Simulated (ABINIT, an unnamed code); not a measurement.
# BN (F-43m): elastic constants by linear response, part 2 of 3

Wanted: the second derivatives of the energy of BN (F-43m) by strain, field and displacement.

ABINIT 10.8.3; DFT LDA, scalar-relativistic, plane waves, PseudoDojo norm-conserving pseudopotentials.

So far. Step 5 (Linear response at Γ): The acoustic modes at Γ come out as far as 0.6 cm⁻¹ from zero, where they should vanish, a small numerical error; the Born charges miss their sum rule by 9.9e-6 e, which is good. The relaxed cell has a = 3.582 Å (conventional setting).

## 6. Zone-centre analysis

anaddb reads the merged derivatives, imposes the acoustic sum rule and charge neutrality, and adds the LO-TO term along chosen directions. Relaxed-ion constants follow from the clamped ones, the internal strain and the force constants.

anaddb.abi reads:

```
ddb_filepath "gamma_DDB"
output_file "anaddb.abo"
outdata_prefix "anaddb"
asr 1
chneut 1
enunit 2
eivec 1
nph1l 1
qph1l 0.0 0.0 0.0 1.0
dieflag 3
nph2l 3
qph2l 
    1.0 0.0 0.0 0.0
    0.0 0.0 1.0 0.0
    1.0 1.0 1.0 0.0
elaflag 3
instrflag 1
piezoflag 3
```

mrgddb.in reads:

```
gamma_DDB
merged
2
dfpt_gammao_DS2_DDB
gso_DDB
```

Launch:

```console
> mrgddb < mrgddb.in > mrgddb.log
> OMP_NUM_THREADS=1 anaddb anaddb.abi > anaddb.log
```

anaddb.abo, the main output file:

```text
[banners, grids, parts of the stress and lines that vanish by symmetry left out]
-outvars_anaddb: echo values of input variables ----------------------

 Flags :
[...]
Dielectric Tensor and Effective Charges
[...]
Effective charge tensors after
[...]
Phonon wavevector (reduced coordinates) :  0.00000  0.00000  0.00000
 Phonon energies in Hartree :
[...]
Phonon energies in meV     :
-  0.000000E+00  0.000000E+00  0.000000E+00  1.324586E+02  1.324586E+02
-  1.324586E+02
 Phonon frequencies in cm-1    :
-  0.000000E+00  0.000000E+00  0.000000E+00  1.068350E+03  1.068350E+03
-  1.068350E+03
 Phonon frequencies in Thz     :
-  0.000000E+00  0.000000E+00  0.000000E+00  3.202834E+01  3.202834E+01
-  3.202834E+01
 Phonon energies in Kelvin  :
-  0.000000E+00  0.000000E+00  0.000000E+00  1.537118E+03  1.537118E+03
-  1.537118E+03
[...]
-  1  0.00000000E+00  2.51501227E-06  4.70152463E-03
-     0.00000000E+00  0.00000000E+00  0.00000000E+00
-  2  0.00000000E+00  2.51501284E-06  4.70152571E-03
-     0.00000000E+00  0.00000000E+00  0.00000000E+00
[...]
-  1  3.22956656E-07  4.70152462E-03 -2.51501227E-06
-     0.00000000E+00  0.00000000E+00  0.00000000E+00
-  2  3.22956730E-07  4.70152570E-03 -2.51501285E-06
-     0.00000000E+00  0.00000000E+00  0.00000000E+00
[...]
-  1  4.70152529E-03 -3.22956679E-07  0.00000000E+00
-     0.00000000E+00  0.00000000E+00  0.00000000E+00
-  2  4.70152637E-03 -3.22956753E-07  0.00000000E+00
-     0.00000000E+00  0.00000000E+00  0.00000000E+00
[...]
-  1  2.88634876E-07  1.20019112E-06 -5.35148689E-03
-     0.00000000E+00  0.00000000E+00  0.00000000E+00
-  2 -2.22780671E-07 -9.26358543E-07  4.13050513E-03
-     0.00000000E+00  0.00000000E+00  0.00000000E+00
[...]
-  1  2.69203154E-07 -5.35148689E-03 -1.20017660E-06
-     0.00000000E+00  0.00000000E+00  0.00000000E+00
-  2 -2.07782442E-07  4.13050513E-03  9.26347336E-07
-     0.00000000E+00  0.00000000E+00  0.00000000E+00
[...]
-  1  5.35148701E-03  2.69138415E-07  2.88695243E-07
-     0.00000000E+00  0.00000000E+00  0.00000000E+00
-  2 -4.13050523E-03 -2.07732473E-07 -2.22827265E-07
-     0.00000000E+00  0.00000000E+00  0.00000000E+00
[...]
-     1         -0.000000    -0.000000    -0.000000     0.000000
-     2         -0.000000    -0.000000     0.000000     0.000000
-     3         -0.000000     0.000000    -0.000000     0.000000
-     4          0.000142     0.000591    -2.634852     2.634852
-     5          0.000133    -2.634852    -0.000591     2.634852
-     6          2.634852     0.000133     0.000142     2.634852
[...]
-   1     Real    0.0000E+00  0.0000E+00  0.0000E+00  0.0000E+00  0.0000E+00  0.0000E+00  0.0000E+00
[...]
-   2     Real    0.0000E+00  0.0000E+00  0.0000E+00  0.0000E+00  0.0000E+00  0.0000E+00  0.0000E+00
[...]
-   3     Real    0.0000E+00  0.0000E+00  0.0000E+00  0.0000E+00  0.0000E+00  0.0000E+00  0.0000E+00
[...]
-   4     Real    9.2294E-13  1.5958E-11  3.1727E-04  3.8377E-12 -1.7112E-08 -7.1154E-08  3.1727E-04
[...]
-   5     Real    8.0285E-13  3.1727E-04  1.5958E-11 -1.5960E-08 -3.5793E-12  7.1153E-08  3.1727E-04
[...]
-   6     Real    3.1727E-04  8.0247E-13  9.2332E-13  1.5956E-08  1.7115E-08  8.6078E-13  3.1727E-04
[...]
Phonon at Gamma, with non-analyticity in the
[...]
Phonon energies in Hartree :
[...]
Phonon energies in meV     :
-  0.000000E+00  0.000000E+00  0.000000E+00  1.324586E+02  1.324586E+02
-  1.612244E+02
 Phonon frequencies in cm-1    :
-  0.000000E+00  0.000000E+00  0.000000E+00  1.068350E+03  1.068350E+03
-  1.300363E+03
 Phonon frequencies in Thz     :
-  0.000000E+00  0.000000E+00  0.000000E+00  3.202834E+01  3.202834E+01
-  3.898389E+01
 Phonon energies in Kelvin  :
-  0.000000E+00  0.000000E+00  0.000000E+00  1.537118E+03  1.537118E+03
-  1.870932E+03
[...]
-  1  0.00000000E+00  2.52298031E-06  4.70152463E-03
-     0.00000000E+00  0.00000000E+00  0.00000000E+00
-  2  0.00000000E+00  2.52298088E-06  4.70152570E-03
-     0.00000000E+00  0.00000000E+00  0.00000000E+00
[...]
Phonon at Gamma, with non-analyticity in the
[...]
Phonon energies in Hartree :
[...]
Phonon energies in meV     :
-  0.000000E+00  0.000000E+00  0.000000E+00  1.324586E+02  1.324586E+02
-  1.612244E+02
 Phonon frequencies in cm-1    :
-  0.000000E+00  0.000000E+00  0.000000E+00  1.068350E+03  1.068350E+03
-  1.300363E+03
 Phonon frequencies in Thz     :
-  0.000000E+00  0.000000E+00  0.000000E+00  3.202834E+01  3.202834E+01
-  3.898389E+01
 Phonon energies in Kelvin  :
-  0.000000E+00  0.000000E+00  0.000000E+00  1.537118E+03  1.537118E+03
-  1.870932E+03
[...]
Phonon at Gamma, with non-analyticity in the
[...]
Phonon energies in Hartree :
[...]
Phonon energies in meV     :
-  0.000000E+00  0.000000E+00  0.000000E+00  1.324586E+02  1.324586E+02
-  1.612244E+02
 Phonon frequencies in cm-1    :
-  0.000000E+00  0.000000E+00  0.000000E+00  1.068350E+03  1.068350E+03
-  1.300363E+03
 Phonon frequencies in Thz     :
-  0.000000E+00  0.000000E+00  0.000000E+00  3.202834E+01  3.202834E+01
-  3.898389E+01
 Phonon energies in Kelvin  :
-  0.000000E+00  0.000000E+00  0.000000E+00  1.537118E+03  1.537118E+03
-  1.870932E+03
[...]
-  1  2.93429480E-05 -4.70059236E-03 -8.89454789E-05
-     0.00000000E+00  0.00000000E+00  0.00000000E+00
-  2  2.93430727E-05 -4.70059331E-03 -8.89453813E-05
-     0.00000000E+00  0.00000000E+00  0.00000000E+00
[...]
-  1  4.70138781E-03  2.89441292E-05  2.13463182E-05
-     0.00000000E+00  0.00000000E+00  0.00000000E+00
-  2  4.70138877E-03  2.89440180E-05  2.13462052E-05
-     0.00000000E+00  0.00000000E+00  0.00000000E+00
[...]
-  1  1.05933457E-03  3.14151296E-03 -4.20084753E-03
-     0.00000000E+00  0.00000000E+00  0.00000000E+00
-  2 -8.17639469E-04 -2.42475329E-03  3.24239275E-03
-     0.00000000E+00  0.00000000E+00  0.00000000E+00
[...]
-  1  4.23911381E-03 -3.03696756E-03 -1.20214625E-03
-     0.00000000E+00  0.00000000E+00  0.00000000E+00
-  2 -3.27192829E-03  2.34406070E-03  9.27867595E-04
-     0.00000000E+00  0.00000000E+00  0.00000000E+00
[...]
Direction                     Dielectric constant
[...]
Elastic Tensor (clamped ion) (unit:10^2GP):
[...]
Elastic Tensor (relaxed ion) (unit:10^2GP):
[...]
Calculation of the tensor related to piezoelectric effetc
[...]
Proper piezoelectric constants (clamped ion) (unit:c/m^2)
[...]
Proper piezoelectric constants (relaxed ion) (unit:c/m^2)
[...]
0.00000000      0.69943045     -0.00000000
      0.00000000     -0.00000000      0.69943045
-
```

Numbers from this step:

* miss of the charge sum rule: 1.00e-5 e
* mean static dielectric constant: 6.677
* highest mode moved by the LO-TO term: 1300 cm⁻¹

No LO-TO term; unit eigenvectors of the mass-weighted matrix, from anaddb's displacements. The modes at Γ (shares of kinetic energy by element, %):

| mode | frequency (cm⁻¹) | symmetry | B % | N % |
| --- | --- | --- | --- | --- |
| 1 | 0.0 | acoustic | 44 | 56 |
| 2 | 0.0 | acoustic | 44 | 56 |
| 3 | 0.0 | acoustic | 44 | 56 |
| 4 | 1068.4 | T2 | 56 | 44 |
| 5 | 1068.4 | T2 | 56 | 44 |
| 6 | 1068.4 | T2 | 56 | 44 |

Displacements in mode 5 (1068.4 cm⁻¹), the largest set to 1:
```
B1   0.00 -1.00  0.00
N2   0.00  0.77  0.00
```

Trace of the oscillator strength, degenerate modes summed. Lines of the infrared spectrum (strongest = 100):

| position (cm⁻¹) | lines merged | IR intensity, relative |
| --- | --- | --- |
| 1068 | 3 | 100 |

Static dielectric tensor (ions relaxed, fixed cell):

```
6.68 0.00 0.00
0.00 6.68 0.00
0.00 0.00 6.68
```

C, clamped ions (GPa):

```
839.1 194.3 194.3   0.0   0.0   0.0
194.3 839.1 194.3   0.0   0.0   0.0
194.3 194.3 839.1   0.0   0.0   0.0
  0.0   0.0   0.0 486.9   0.0   0.0
  0.0   0.0   0.0   0.0 486.9   0.0
  0.0   0.0   0.0   0.0   0.0 486.9
```

C, relaxed ions (GPa):

```
839.1 194.3 194.3   0.0   0.0   0.0
194.3 839.1 194.3   0.0   0.0   0.0
194.3 194.3 839.1   0.0   0.0   0.0
  0.0   0.0   0.0 482.5   0.0   0.0
  0.0   0.0   0.0   0.0 482.5   0.0
  0.0   0.0   0.0   0.0   0.0 482.5
```

Piezoelectric e, clamped ions (C/m²). Tensor:

| field along | xx | yy | zz | yz | xz | xy |
| --- | --- | --- | --- | --- | --- | --- |
| x | 0 | 0 | 0 | 0.9884 | 0 | 0 |
| y | 0 | 0 | 0 | 0 | 0.9884 | 0 |
| z | 0 | 0 | 0 | 0 | 0 | 0.9884 |

Piezoelectric e, relaxed ions (C/m²). Tensor:

| field along | xx | yy | zz | yz | xz | xy |
| --- | --- | --- | --- | --- | --- | --- |
| x | 0 | 0 | 0 | 0.6994 | 0 | 0 |
| y | 0 | 0 | 0 | 0 | 0.6994 | 0 |
| z | 0 | 0 | 0 | 0 | 0 | 0.6994 |

The rule moves no optical mode by more than 0.1 cm⁻¹.

## 7. A second program

The same cell, potentials and cutoff go through another code, on another k mesh. Its k mesh is centred on Γ.

This step: DFT LDA, scalar-relativistic, plane waves, PseudoDojo norm-conserving pseudopotentials (unnamed code).

input.yaml reads:

```yaml
crystal:
  lattice:
    - [0.0, 1.7909829907, 1.7909829907]
    - [1.7909829907, 0.0, 1.7909829907]
    - [1.7909829907, 1.7909829907, 0.0]
  atoms:
    - { symbol: B, position: [0.0, 0.0, 0.0] }
    - { symbol: "N", position: [0.75, 0.75, 0.75] }
kpoints:
  mp_grid: { grid: [12, 12, 12] }
hamiltonian:
  xc: lda
  pseudopotentials: { kind: nc, accuracy: standard }
scf:
  occupations: { method: fixed }
output:
  eigenvalues: true
basis:
  ecutwfc: 979.61
phonons:
  method: dfpt
  dielectric: true
  rigid_motions: translations
```

Launch:

```console
> dft run input.yaml --threads 2 --pin off --max-ram 4096MiB --backend cpu --events-out ev --progress --plain --runs-dir out
```

Log:

```text
Warning: basis.ecutwfc = 979.61 eV is below the records' recommended 1142.878222 eV, and the density's cutoff is lower with it unless basis.ecutrho_ratio is high enough to keep the records' density cutoff: compare with a run at a higher cutoff
Engine: dft, x86_64-unknown-linux-gnu
Pseudopotentials: kind: nc
Pseudopotential: B, nc, valence charge 3, recommended cutoff 1034.032677 eV (normal), B.nc.paw (PseudoDojo's, or run here from an input of PseudoDojo's; its table is named by hamiltonian.pseudopotentials.accuracy)
Pseudopotential: N, nc, valence charge 5, recommended cutoff 1142.878222 eV (normal), N.nc.paw (PseudoDojo's, or run here from an input of PseudoDojo's; its table is named by hamiltonian.pseudopotentials.accuracy)
Functional definition: SPW92
  exchange = slater_x
  correlation = pw_c
Crystal: 2 atoms, lattice volume = 11.490 Å³
Basis set: ecut = 979.61 eV, 821 PW (Γ), exchange–correlation on 54×54×54 points (8 copies of the dense FFT grid, shifted against one another)
Bands: 8, of which v1, the nominal top of the filled ones, is band 4 counted from 1 (3 counted from 0)
Symmetry: 24 space group operations
k-points: 280 of 1728 (irreducible under 4 space group operations, time reversal used)
Non-local potential: B, projectors of the file, l = 0: 2, l = 1: 2
Non-local potential: N, projectors of the file, l = 0: 2, l = 1: 2
Initial density: superposition of atomic densities (chi_scale 0.1, normalization cell, long waves kept (reshape's long-wave potential 0.00 eV rms))
Initial wavefunctions: pseudopotential atomic-orbital guess
Functional: x = slater, c = lda
SCF iter   1: F=—  HF=-366.173215 eV  |F-HF|=—  |Δ(HF+E_count)|=         —  Δρ=1.58e-1  dr2=2.27e0  ethr=3.10e-3  ⟨swp⟩=5.2  Hψ=14453  notcnv=0  defer=391
preconditioner: auto → none  [insulator: Δε(μ)=5.977 eV  Ē_g=20.689 eV  n_scr=0 (ndim 8)  ℏωp=31.0 eV  f_vac=0.000  ε∞_Penn≈3.2]
SCF iter   2: F=—  HF=-365.419918 eV  |F-HF|=—  |Δ(HF+E_count)|=   7.53e-1  Δρ=6.24e-2  dr2=2.56e-1  ethr=3.10e-3  ⟨swp⟩=2.3  Hψ=6437  notcnv=0  defer=448
SCF iter   3: F=—  HF=-365.341957 eV  |F-HF|=—  |Δ(HF+E_count)|=   7.80e-2  Δρ=2.14e-2  dr2=3.35e-2  ethr=3.10e-3  ⟨swp⟩=3.3  Hψ=3934  notcnv=0  defer=505
SCF iter   4: F=—  HF=-365.331305 eV  |F-HF|=—  |Δ(HF+E_count)|=   1.07e-2  Δρ=2.78e-3  dr2=3.05e-4  ethr=4.18e-4  ⟨swp⟩=3.8  Hψ=4224  notcnv=0  defer=543
SCF iter   5: F=—  HF=-365.331259 eV  |F-HF|=—  |Δ(HF+E_count)|=   4.59e-5  Δρ=1.77e-4  dr2=1.28e-6  ethr=3.82e-6  ⟨swp⟩=2.0  Hψ=2758  notcnv=0  defer=543
SCF iter   6: F=—  HF=-365.331260 eV  |F-HF|=—  |Δ(HF+E_count)|=   9.46e-7  Δρ=2.78e-5  dr2=1.47e-8  ethr=1.60e-8  ⟨swp⟩=2.0  Hψ=3094  notcnv=0  defer=102
SCF iter   7: F=—  HF=-365.331260 eV  |F-HF|=—  |Δ(HF+E_count)|=   1.81e-9  Δρ=1.01e-5  dr2=2.66e-9  ethr=1.83e-10  ⟨swp⟩=2.6  Hψ=3340  notcnv=0  defer=102
SCF iter   8: F=—  HF=-365.331260 eV  |F-HF|=—  |Δ(HF+E_count)|=  8.45e-10  Δρ=2.83e-6  dr2=2.07e-10  ethr=3.33e-11  ⟨swp⟩=1.0  Hψ=2240  notcnv=0  defer=102
SCF iter   9: F=-365.331260 eV  HF=-365.331260 eV  |F-HF|=5.68e-13  |Δ(HF+E_count)|=  6.80e-11  Δρ=2.59e-7  dr2=1.71e-12  ethr=1.25e-12  ⟨swp⟩=8.1  Hψ=12746  notcnv=0
SCF 1 converged in 9 iterations: F = -365.331260 eV  dr2 = 1.71e-12
NSCF: frozen V_eff on 1 k-points
DFPT response loops at Γ: preconditioner auto → none (the input reference at scf.mixing.eps_inf says where Resta's filter doesn't serve); β = 0.50; Broyden in place of MSR1
SCF converged after 9 iterations
Free energy (F): -365.331260 eV
Harris-Foulkes:  -365.331260 eV  (|F-HF|=5.68e-13)
Internal energy: -365.331260 eV  (E = F + TS)
E sigma→0 (E₀):  -365.331260 eV
Fermi energy:    11.354677 eV
--- Per-component energies (eV) ---
  E_band       = 27.160390
  E_kinetic    = 259.214409
  E_local      = -159.236472  (includes V_loc(G=0)·N_el)
  E_nonlocal   = -32.197227
  E_hartree    = 47.544668
  E_xc         = -118.966851
  E_vxc        = -135.709653  (∫ρ·V_xc dr)
  E_ewald      = -361.689786
  E_smearing   = -0.000000  (= −TS)
  E_closure    = 0.000000  (closes the sum)
  Σ components = -365.331260   (vs F -365.331260, Δ=0.00e0)
--- Band table (eV; the first three rows and the last of 280) ---
  k-point 0: bands = ["-9.0223", "11.3547", "11.3547", "11.3547", "20.2338", "20.2338", "20.2338", "22.2456"]
  k-point 1: bands = ["-8.8489", "10.4350", "11.1667", "11.1667", "20.4971", "20.5158", "20.5158", "22.7579"]
  k-point 2: bands = ["-8.3344", "8.3088", "10.7104", "10.7104", "20.9235", "21.1677", "21.1677", "23.9773"]
  k-point 279: bands = ["-2.8282", "3.7268", "4.1205", "4.5965", "20.9586", "24.9622", "25.8867", "26.4665"]
--- Phonons (Γ-DFPT): 2 representative perturbations + reference, on 280 of 1728 k-points (Σ response iterations 6) ---
  k mesh reduced under 4 symmetry operations, with k and −k counted as one. Each operation leaves every solved perturbation unchanged. A smaller set is not considered because the run solves the response to a homogeneous field
  ASR residual: 1.899e-4 → 0.000e0 eV/Å²; symmetrization residual: 3.561e-7 eV/Å²
  ASR residual per site (eV/Å²): 4.02e-5 1.90e-4
  Γ frequencies (cm⁻¹): 0.00 0.00 0.00 1068.42 1068.42 1068.42
  ε∞ (high-frequency dielectric tensor):
        4.506597     0.000000    -0.000000
       -0.000000     4.506597     0.000000
        0.000000     0.000000     4.506597
  ε⁰ (static dielectric tensor: ions relaxed, cell fixed):
        6.676539     0.000000     0.000000
       -0.000000     6.676539     0.000000
        0.000000     0.000000     6.676539
  ε⁰ − ε∞ (ionic part):
        2.169942    -0.000000     0.000000
       -0.000000     2.169942     0.000000
        0.000000     0.000000     2.169942
  softest optical mode at Γ: 1068.42 cm⁻¹; the repairs (sum rule, projections) moved no ω² at Γ by more than (1.93 cm⁻¹)²
  Born effective charges Z* (e; rows j = field, columns β = displacement):
    site 0:
         1.87853   -0.00000    0.00000
         0.00000    1.87853   -0.00000
         0.00000   -0.00000    1.87853
    site 1:
        -1.87853    0.00000   -0.00000
        -0.00000   -1.87853    0.00000
        -0.00000    0.00000   -1.87853
  Z* charge neutrality: 2.787e-6 e pre-enforcement
  k-mesh period / interband length: 30.4 Å / 1.28 Å = 23.69 at k = (0.0000, -0.5000, -0.5000), direct gap 9.526 eV — 14 or more, which is no proof of convergence
  optical modes at Γ without the LO–TO term, one row a degenerate level:
      ω (cm⁻¹)  modes    IR ((D/Å)²/amu)
       1068.42      3            40.0313
  optical modes at Γ + LO–TO along q̂ = [1.0000, 0.0000, 0.0000]:
      ω (cm⁻¹)  modes    IR ((D/Å)²/amu)
       1068.42      2            26.6875
       1300.45      1            13.3438
  optical modes at Γ + LO–TO along q̂ = [0.0000, 1.0000, 0.0000]:
      ω (cm⁻¹)  modes    IR ((D/Å)²/amu)
       1068.42      2            26.6875
       1300.45      1            13.3438
  optical modes at Γ + LO–TO along q̂ = [0.0000, 0.0000, 1.0000]:
      ω (cm⁻¹)  modes    IR ((D/Å)²/amu)
       1068.42      2            26.6875
       1300.45      1            13.3438
```

The job ended after 15 s (2 threads; peak memory 0.52 GiB; 30 s of CPU time).

This step gave:

| Property | Result |
| --- | --- |
| gap on the k-mesh | 4.456 eV |
| sum-rule residual before enforcement | 1.90e-4 eV/Å² |
| miss of the charge sum rule | 2.79e-6 e |
| mean static dielectric constant | 6.676 |

Transverse modes. Lines of the infrared spectrum (strongest = 100):

| position (cm⁻¹) | label | IR intensity ((D/Å)²/amu), degenerate modes summed, relative |
| --- | --- | --- |
| 1068 | T2 | 100 |

## 8. The two compared: ABINIT PseudoDojo and the unnamed code, PseudoDojo

Numbers from this step:

```yaml
root_mean_square_difference: 0.07 cm⁻¹
largest_difference: 0.07 cm⁻¹
```

Frequencies side by side, by row:

| q (reciprocal lattice) | mode | ABINIT PseudoDojo (cm⁻¹) | unnamed code, PseudoDojo (cm⁻¹) |
| --- | --- | --- | --- |
| 0 0 0 | 1 | 0 | 0 |
| 0 0 0 | 2 | 0 | 0 |
| 0 0 0 | 3 | 0 | 0 |
| 0 0 0 | 4 | 1068 | 1068 |
| 0 0 0 | 5 | 1068 | 1068 |
| 0 0 0 | 6 | 1068 | 1068 |

The two runs side by side. Further quantities:

| quantity | ABINIT PseudoDojo | unnamed code, PseudoDojo |
| --- | --- | --- |
| mean ε∞ | 4.507 | 4.507 |
| largest Born charge in size (e; the first before, the second after the charge sum rule) | 1.879 | 1.879 |
| summed IR intensity ((D/Å)²/amu) | 40.03 | 40.03 |

At the zone centre the largest difference (acoustic modes at Γ apart) is 0.007 % of the highest mode.

[end of part 2 of 3]

[Host names and launcher messages were left out of these logs when they were recorded.]

[Logs are printed without paths, hosts, clocks, repeated set-up lines and the standing remarks that a program may print on its own settings, such as how far it seeks lower states.]

[Hosts, paths, dates, database ids (printed as entryN), source tags and the programs' standing remarks are cut or masked in the printed files.]
